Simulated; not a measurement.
# Mg_Sr (−1) in a 54-atom cell of SrO (Fm-3m), part 2 of 2

Aim: the structure, spin and electronic states of Mg_Sr in SrO (Fm-3m) with charge −1. The model is a cell of 54 host atoms with 1 Sr taken out and 1 Mg put in.

Plane-wave PAW DFT, r2SCAN; relaxation and single points of a defect supercell at fixed charge in a uniform background.

So far: The structure; Relaxation, r2SCAN.

### Step 3. Single point on the relaxed structure

Level of this step: plane-wave PAW DFT, r2SCAN; single point of a charged defect supercell on the structure relaxed with r2SCAN; PAW set soft_1.

The relaxed structure is kept and the sampling changed to a 2×2×2 shifted mesh. This run also reports how far each state near the gap is spread, and the spin density at the nuclei.

The sampling is now a 2×2×2 shifted mesh.

File qm1_M1.point/input.yaml:

```yaml
crystal:
  checkpoint: "../qm1_M1.relax.run"
  host: checkpoint
total_charge: -1
basis:
  ecutwfc: 500
  xc_grid: 2
hamiltonian:
  xc: r2scan
  pseudopotentials: { kind: paw, paw: { folder: soft_1 } }
kpoints:
  mp_grid: { grid: [2, 2, 2], shift: [0.5, 0.5, 0.5] }
magnetization:
  spin_polarized: true
  initial_magnetization: 1
  spin_locking: { lock_magnetization: hard }
scf:
  occupations: { method: fermi_dirac, width: 0.01 }
  max_iter: 80
output:
  forces: true
  eigenvalues: true
  charged_corrections:
    epsilon: 3.86
    static_epsilon: 21.43
    defect_position: [0.5, 0.5, 0.5]
  eigenstates: { localisation: true }
  populations: true
  efg: {}
  band_densities: [{ bands: [v1, v1] }, { bands: [c1, c1] }]
  write_density: true
  write_potential: true
  volumetric_format: npy
checkpoint:
  read: "../qm1_M1.relax.run"
  write: "../qm1_M1.point.run"
  compress: false
  write_wavefunctions: false
  write_every: 100000
```

Started as:

```console
$ dft run input.yaml --threads 4 --pin off --max-ram 15073MiB --backend cpu --events-out ev --progress --plain --runs-dir out
```

Numbers of over 12 decimals in the logs are rounded to 6 here.

The program printed:

```text
[...]
crystal.checkpoint: the structure is that of <dir>, a `relax` run, at its step 8: its result, under r2scan at a charge of -1 e; 54 atoms read, 0 with a starting moment; crystal.structure_sha256 for this input is
Sr: output.efg is read without spin–orbit coupling, which moves field gradients at and beside such atoms by some per cent and up to a factor of two; PAW files take it under magnetization.noncollinear and magnetization.spin_orbit
[...]
Crystal: 54 atoms, lattice volume = 927.516 Å³
Basis set: ecut = 500 eV, 23505 PW (Γ), exchange–correlation on 160×160×160 points (8 copies of the dense FFT grid, shifted against one another)
Bands: 271, of which v1, the nominal top of the filled ones, is band 217 counted from 1 (216 counted from 0)
Symmetry: 1 space group operations
[...]
k-points: 4 of 8 (time reversal used)
[...]
Stability of the state it starts from, as read at its close in the collinear treatment: not read, because the mixer in use, unlike msr1, does not test its closes by its own steps (another_mixer); its run was given moments
Starting moments: Σ|m| = 1 μB on 54 of 54 sites; this step starts from the density that it was given
[...]
SCF iter  10: F=-109789.131956 eV  HF=-109789.131956 eV  |F-HF|=2.90e-9  |Δ(HF+E_count)|=   3.19e-8  Δρ=7.35e-7 (↑7.32e-7 ↓7.35e-7)  dr2=8.85e-9  dr2_τ=2.65e-10  dr2_m=4.26e-11  M=1.000 μB ∫|m|=1.138 μB  ethr=1.08e-11  ⟨swp⟩=9.4  Hψ=14165  notcnv=0
SCF 1 converged in 10 iterations: F = -109789.131956 eV  dr2 = 8.85e-9
[...]
this state was not tested for a lower state beside it, because the mixer in use, unlike msr1, does not test its closes by its own steps (another_mixer; see scf.mixing.algorithm and scf.lower_state_search)
SCF converged after 10 iterations
Magnetization: 1.0000 μB (217.0000 up, 216.0000 down)
Absolute magnetization: 1.1322 μB (∫|ρ↑−ρ↓|, with the PAW one-centre terms)
[...]
Per-site moments (μB) at R_I (Å): [(0.010081, 1.062562), (-0.00129266, 1.050554), (0.010426, 1.061395), [... 51 left out ...]
Free energy (F): -109789.131956 eV
[...]
Internal energy: -109789.130064 eV  (E = F + TS)
E sigma→0 (E₀):  -109789.131010 eV
Entropy (-TS):   -0.001892 eV (-0.035 meV/atom)
Fermi energy:    11.491559 (↑ 11.592209, ↓ 9.314391) eV
[...]
--- Forces (eV/Å), atoms counted from 1 ---
  atom   1  Sr    -0.00048628    -0.00421321    -0.00211421
  atom   2  O     -0.00722426    -0.00879533    -0.00739637
  [... 24 atoms left out ...]
  atom  27  Mg     0.00491925     0.00801872     0.00306316
  [... 1 atom left out ...]
  atom  29  Sr    -0.03687667     0.03373726     0.02719886
  atom  30  O      0.03213346    -0.02147903    -0.04212844
  [... 2 atoms left out ...]
  atom  33  Sr     0.03376669     0.02738746    -0.03498282
  atom  34  O     -0.01906668    -0.04419053     0.03368404
  [... 1 atom left out ...]
  atom  36  O     -0.00163925     0.02887012    -0.05681886
  [... 8 atoms left out ...]
  atom  45  Sr     0.02632517    -0.03689755     0.03346918
  atom  46  O     -0.04203673     0.03084642    -0.02165183
  [... 1 atom left out ...]
  atom  48  O     -0.05661350     0.00146236     0.03018171
  [... 3 atoms left out ...]
  atom  52  O      0.03229896    -0.05612149    -0.00250086
  [... 2 atoms left out ...]
  max |Σ_I F_I| component: 1.03e-2 eV/Å
--- PAW observables at the nuclei: V_zz in 10²¹ V/m², potentials from the cell's mean, atoms counted from 1 ---
  [... 52 lines on atoms farther from the defect left out ...]
  atom  27  Mg V_zz =    +1.825187   η = 0.0036   by run symmetry: allowed
            electrostatic potential = -1105.103327 V   contact ρ = 7811.345298 e/Å³   contact ρ_s (e/Å³): all electrons +0.000037, valence +0.000094
  [... 2 lines on atoms farther from the defect left out ...]
  atom  29  Sr V_zz =    +0.218874   η = 0.8544   by run symmetry: allowed
[...]
atom  30  O  V_zz =    +2.756269   η = 0.0523   by run symmetry: allowed
[...]
atom  33  Sr V_zz =    +0.230112   η = 0.7950   by run symmetry: allowed
[...]
atom  34  O  V_zz =    +2.759175   η = 0.0494   by run symmetry: allowed
[...]
atom  36  O  V_zz =    +2.242443   η = 0.0496   by run symmetry: allowed
[...]
atom  45  Sr V_zz =    +0.220623   η = 0.8683   by run symmetry: allowed
[...]
atom  46  O  V_zz =    +2.749573   η = 0.0497   by run symmetry: allowed
[...]
atom  48  O  V_zz =    +2.256527   η = 0.0481   by run symmetry: allowed
[...]
atom  52  O  V_zz =    +2.240292   η = 0.0504   by run symmetry: allowed
[...]
--- Charged-cell corrections in eV (Makov–Payne, q = -1.000 e, ε = 3.860 of the electrons, 21.430 with the ions) ---
[...]
E_corr1          = +0.552417  (monopole, q²α_M/2εL)
  F Makov-Payne    = n/a  (the rows are of the electrons' constant alone; dft place-levels tells what screens the charge)
[...]
--- Band table (eV; the first three rows and the last of 8) ---
[...]
[... further k-points left out ...]
--- Löwdin populations: 54 sites ---
  site symbol       q [e]    m [muB]
     0     Sr      8.3338     0.0010
     1      O      7.3716    -0.0026
  [... 24 atoms left out ...]
    26     Mg      8.4807     0.0002
  [... 1 atom left out ...]
    28     Sr      8.3331     0.0009
    29      O      7.3807    -0.0014
  [... 2 atoms left out ...]
    32     Sr      8.3331     0.0009
    33      O      7.3807    -0.0014
  [... 1 atom left out ...]
    35      O      7.3698    -0.0006
  [... 8 atoms left out ...]
    44     Sr      8.3331     0.0009
    45      O      7.3807    -0.0014
  [... 1 atom left out ...]
    47      O      7.3696    -0.0006
  [... 3 atoms left out ...]
    51      O      7.3697    -0.0006
  [... 2 atoms left out ...]
  spilling = 0.020090 (of n_electrons = 433.000000)
--- Band densities, each state counted as filled ---
  window                                       electrons  max residual (eV)  cut levels
  bands: [v1, v1]                    1.000000 + 1.000000             3.0e-4           0
  bands: [c1, c1]                    1.000000 + 1.000000             3.4e-4           0
```

The job ended after 7.1 min (4 threads of Arm Neoverse V1, shared host; peak memory 6.4 GiB).

In the SCF lines HF is the Harris–Foulkes energy and dr2 the Hartree energy of the density residual, in eV; the loop may stop once dr2 is under the threshold and the program's other checks hold. Hψ counts applications of the Hamiltonian.

Under r2SCAN at a 2×2×2 shifted mesh the largest force component on this structure is 0.07 eV/Å.

From eigenstates.tsv, first k-point; energies on the run's zero. The participation number counts the atoms that a state is spread over, of 54; bands count from 0.

| spin | band | energy (eV) | occupation | participation | largest share on | share |
| --- | --- | --- | --- | --- | --- | --- |
| down | 210 | 7.111 | 1.00 | 21.3 | O54 | 0.10 |
| down | 211 | 7.131 | 1.00 | 27.1 | O54 | 0.06 |
| down | 212 | 7.134 | 1.00 | 21.9 | O48 | 0.08 |
| down | 213 | 7.137 | 1.00 | 26.4 | O48 | 0.06 |
| down | 214 | 7.221 | 1.00 | 28.0 | O48 | 0.05 |
| down | 215 | 7.222 | 1.00 | 27.8 | O48 | 0.05 |
| down | 216 | 11.628 | 0.00 | 47.3 | Sr5 | 0.03 |
| down | 217 | 11.655 | 0.00 | 47.7 | Sr5 | 0.03 |
| down | 218 | 11.687 | 0.00 | 48.0 | Sr53 | 0.03 |
| down | 219 | 11.945 | 0.00 | 42.9 | Mg27 | 0.08 |
| down | 220 | 12.127 | 0.00 | 47.1 | Sr13 | 0.03 |
| up | 211 | 7.131 | 1.00 | 27.2 | O54 | 0.06 |
| up | 212 | 7.134 | 1.00 | 22.1 | O48 | 0.08 |
| up | 213 | 7.138 | 1.00 | 26.5 | O48 | 0.05 |
| up | 214 | 7.223 | 1.00 | 28.1 | O54 | 0.05 |
| up | 215 | 7.223 | 1.00 | 27.9 | O48 | 0.05 |
| up | 216 | 11.572 | 0.88 | 47.3 | Sr5 | 0.03 |
| up | 217 | 11.612 | 0.12 | 47.6 | Sr5 | 0.03 |
| up | 218 | 11.648 | 0.00 | 48.0 | Sr53 | 0.03 |
| up | 219 | 11.911 | 0.00 | 43.5 | Mg27 | 0.07 |
| up | 220 | 12.078 | 0.00 | 44.8 | Sr13 | 0.04 |
| up | 221 | 12.088 | 0.00 | 47.1 | Sr5 | 0.03 |

Löwdin populations of the atoms near the centre, and their excess over far atoms of the same element, which can also hold differences between inequivalent host sites (the log counts sites from 0):

| atom | distance from the centre (Å) | electrons | excess |
| --- | --- | --- | --- |
| Mg27 | 0.43 | 8.481 | - |
| O46 | 2.31 | 7.381 | 0.005 |
| O30 | 2.31 | 7.381 | 0.005 |
| O34 | 2.32 | 7.381 | 0.005 |
| O48 | 2.61 | 7.370 | -0.006 |
| O52 | 2.62 | 7.370 | -0.006 |
| O36 | 2.62 | 7.370 | -0.006 |
| Sr45 | 3.58 | 8.333 | 0.000 |

The atoms' spheres hold 0.23 of the 1 μB, none over 0.02 μB.

Isotropic hyperfine couplings from the contact spin densities (Fermi contact term with core polarisation, no dipolar part), the largest:

| atom | isotope | distance from the centre (Å) | contact spin density (e/Å³) | A (MHz) |
| --- | --- | --- | --- | --- |
| Sr5 | 87Sr | 5.16 | -0.0899 | 2.6 |
| Sr13 | 87Sr | 5.16 | -0.0898 | 2.6 |
| Sr37 | 87Sr | 5.16 | -0.0897 | 2.6 |
| Sr19 | 87Sr | 6.31 | -0.0790 | 2.3 |
| Sr3 | 87Sr | 6.30 | -0.0790 | 2.3 |
| Sr7 | 87Sr | 6.31 | -0.0789 | 2.3 |
| Sr35 | 87Sr | 6.32 | -0.0767 | 2.2 |
| Sr47 | 87Sr | 6.32 | -0.0767 | 2.2 |
| Sr51 | 87Sr | 6.31 | -0.0767 | 2.2 |
| Sr41 | 87Sr | 5.16 | -0.0765 | 2.2 |

Electrostatic potential energy in the ac plane at fractional y = 0.500, through the centre, with atoms of Sr and Mg within 0.45 Å of it. With pseudopotentials it is smooth inside the atoms' cores, unlike the true potential.

Ten even steps from '_' (-144 eV) to '@' (12 eV), each cell a mean:
```
@@@@@@@@@@@@@@@@@@@@@@@@@@@@@@@@@@@@@@@@@@@@@@@@@@@@@@@@@@@@@@
@@@@@@%%%%@@@@@@@@@@@@@@@@@@%%@@@@@@@@@@@@@@@@@@%%%%@@@@@@@@@@
@@@@%%**==++##@@@@@@@@@@@@##==++##@@@@@@@@@@@@%%++--++%%@@@@@@
@@@@@@**____::##@@@@@@@@@@**..__..**@@@@@@@@@@%%--____==%%@@@@
@@@@@@%%==____==%%@@@@@@@@%%==..__==%%@@@@@@@@@@##::__::##@@@@
@@@@@@@@%%**++**%%@@@@@@@@@@%%##++**%%@@@@@@@@@@@@%%****%%@@@@
@@@@@@@@@@@@@@@@@@@@@@@@@@@@@@@@@@@@@@@@@@@@@@@@@@@@@@@@@@@@@@
@@@@@@@@@@@@@@@@@@@@@@@@@@@@@@@@@@@@@@@@@@@@@@@@@@@@@@@@@@@@@@
@@@@@@@@@@@@@@@@@@@@@@@@@@@@@@@@@@@@@@@@@@@@@@@@@@@@@@@@@@@@@@
@@@@@@%%%%@@@@@@@@@@@@@@@@@@@@@@@@@@@@@@@@@@@@%%%%%%@@@@@@@@@@
@@@@%%++--==##@@@@@@@@@@@@%%%%@@@@@@@@@@@@@@@@##==--**%%@@@@@@
@@@@%%++____::##@@@@@@@@@@**==++%%@@@@@@@@@@@@##::____++%%@@@@
@@@@@@%%==__..++%%@@@@@@@@##==--**%%@@@@@@@@@@@@**::__--##@@@@
@@@@@@@@%%##**##@@@@@@@@@@@@%%****%%@@@@@@@@@@@@@@%%****%%@@@@
@@@@@@@@@@@@@@@@@@@@@@@@@@@@@@@@@@@@@@@@@@@@@@@@@@@@@@@@@@@@@@
@@@@@@@@@@@@@@@@@@@@@@@@@@@@@@@@@@@@@@@@@@@@@@@@@@@@@@@@@@@@@@
@@@@@@@@@@@@@@@@@@@@@@@@@@@@@@@@@@@@@@@@@@@@@@@@@@@@@@@@@@@@@@
@@@@@@%%%%@@@@@@@@@@@@@@@@%%%%%%@@@@@@@@@@@@@@%%%%%%@@@@@@@@@@
@@@@%%**--==##@@@@@@@@@@@@##====**@@@@@@@@@@@@##==--++%%@@@@@@
@@@@%%++____::##@@@@@@@@@@##..__..**@@@@@@@@@@%%--____==%%@@@@
@@@@@@%%==__..++%%@@@@@@@@%%++..__--%%@@@@@@@@@@##--__::##@@@@
@@@@@@@@%%##**##%%@@@@@@@@@@@@##****%%@@@@@@@@@@@@%%####%%@@@@
@@@@@@@@@@@@@@@@@@@@@@@@@@@@@@@@@@@@@@@@@@@@@@@@@@@@@@@@@@@@@@
@@@@@@@@@@@@@@@@@@@@@@@@@@@@@@@@@@@@@@@@@@@@@@@@@@@@@@@@@@@@@@
```
Columns run along a (10.9 Å; values clipped at the 3rd and 97th percentile), rows up along c (10.9 Å). Atoms in or near the plane, at fractional coordinates: Sr at (0.17, 0.17), Sr at (0.16, 0.50), Sr at (0.17, 0.83), Sr at (0.50, 0.16), Mg at (0.48, 0.48), Sr at (0.50, 0.83), Sr at (0.83, 0.17), Sr at (0.83, 0.50), Sr at (0.83, 0.83).

Valence density in the ac plane at fractional y = 0.500, through the centre, with atoms of Sr and Mg within 0.45 Å of it. It is the smooth field of the valence electrons, not physical close to the nuclei.

Ten steps, logarithmic in the rise over the least value, from '0' (0 e/Å³) to '9' (18 e/Å³), each cell a mean:
```
0001000000000000000000011000000
0123321000002332100000133321000
0135554200012455420000245553100
0035555420002555542000145555310
0013555531001355553100024555420
0001345431000134553100002355420
0000012220000001222100000122210
0000000000000000000000000000000
0011000000000000000000011000000
0123321000000000000000133320000
0135554200000231000000245553100
0135555420001688400000245555310
0014555531000599720000024555420
0001345431000147620000002455420
0000012210000000100000000122210
0000000000000000000000000000000
0001000000000110000000011000000
0123321000002333100000134321000
0135554200012455420000245553100
0135555420002455552000145555310
0014555531001355554100024555420
0001345431000124553100002344420
0000012210000001222100000012210
0000000000000000000000000000000
```
Columns run along a (10.9 Å), rows up along c (10.9 Å). Atoms in or near the plane, at fractional coordinates: Sr at (0.17, 0.17), Sr at (0.16, 0.50), Sr at (0.17, 0.83), Sr at (0.50, 0.16), Mg at (0.48, 0.48), Sr at (0.50, 0.83), Sr at (0.83, 0.17), Sr at (0.83, 0.50), Sr at (0.83, 0.83).

From the caveats of place-levels on the r2SCAN run of this state at a 2×2×2 shifted mesh, each cut to its opening words:

- charge −1 (1 μB): it parts from the run at its places by a charge that spreads by about 3.4 Å along one vector (1.5 Å or more is wide), by its potential at epsilon 3.86, taken [...]
- charge −1 (1 μB): a band-filling correction moves a carrier to the host's band edge, which changes its energy by -0.379 eV
- charge −1 (1 μB): its alignment with the host at atomic sites is doubtful: the cell is too small to show whether the defect's potential has decayed: take a larger one
- charge −1 (1 μB): its moments are held at its close (magnetization.spin_locking), by a field of 0.091 eV a Bohr magneton, and its energy and levels are of the state that this [...]
- charge −1 (1 μB): flagged: stability check not made

### Step 4. What came out

```json
{
 "charge": "−1",
 "total moment": "1.00 μB, locked in the input",
 "energy gained in the first finished relaxation of this state as set up": "0.95 eV, from the randomly displaced start",
 "largest displacement from the ideal sites": "0.42 Å",
 "neighbours of Mg27": "O 2.09, O 2.09, O 2.09, O 2.88, O 2.88, O 2.88 Å",
 "move of Mg27 off its site": "0.42 Å",
 "states at the filling edge": "filled in part"
}
```

At charge −1 the cell relaxes by 0.95 eV from its start (a figure that depends in part on that start) in its first finished relaxation; after the last one (r2SCAN) atoms stand up to 0.42 Å from the ideal sites. place-levels (r2SCAN) holds charge −1 at 1 μB, and puts (0/−1) at 3.84 eV (with band filling) above the valence top, with a gap of 3.80 eV. The energy fell by 0.945 eV from the randomly displaced start; against the sites as typed, Mg27 ends farthest off, by 0.42 Å, once the mean shift is taken out. Against a neutral run at the same places, place-levels reads the difference in charge as wide (3.41 Å where it is widest against the cell, wide from 1.55 Å); the carrier so read can be that of either run. Under r2SCAN at a 2×2×2 shifted mesh, some levels at the filling edge are filled in part, under a smearing of 0.01 eV. Under r2SCAN at a 2×2×2 shifted mesh, the place-levels run that reads this state adds a band-filling term of -0.38 eV, which it does where it finds carriers beyond a band edge of the host. Under r2SCAN the spin or a carrier reads as spread out; as far as it is, those hyperfine couplings shrink as the cell grows and aren't those of a centre alone. What this leaves open: r2SCAN makes the gap too small and tends to spread out bound carriers.

[Logs are printed without paths, hosts, clocks, repeated set-up lines and the standing remarks that a program may print on its own settings, such as how far it seeks lower states.]

[Hosts, paths, dates, database ids (printed as entryN), source tags and the programs' standing remarks are cut or masked in the printed files.]

[A defect's name tells the site on which it was built; relaxed atoms can leave that site.]

[For some hosts the program warned that the k-mesh of the response run may be too coarse for force constants and the static dielectric constant; such warnings are not shown here.]
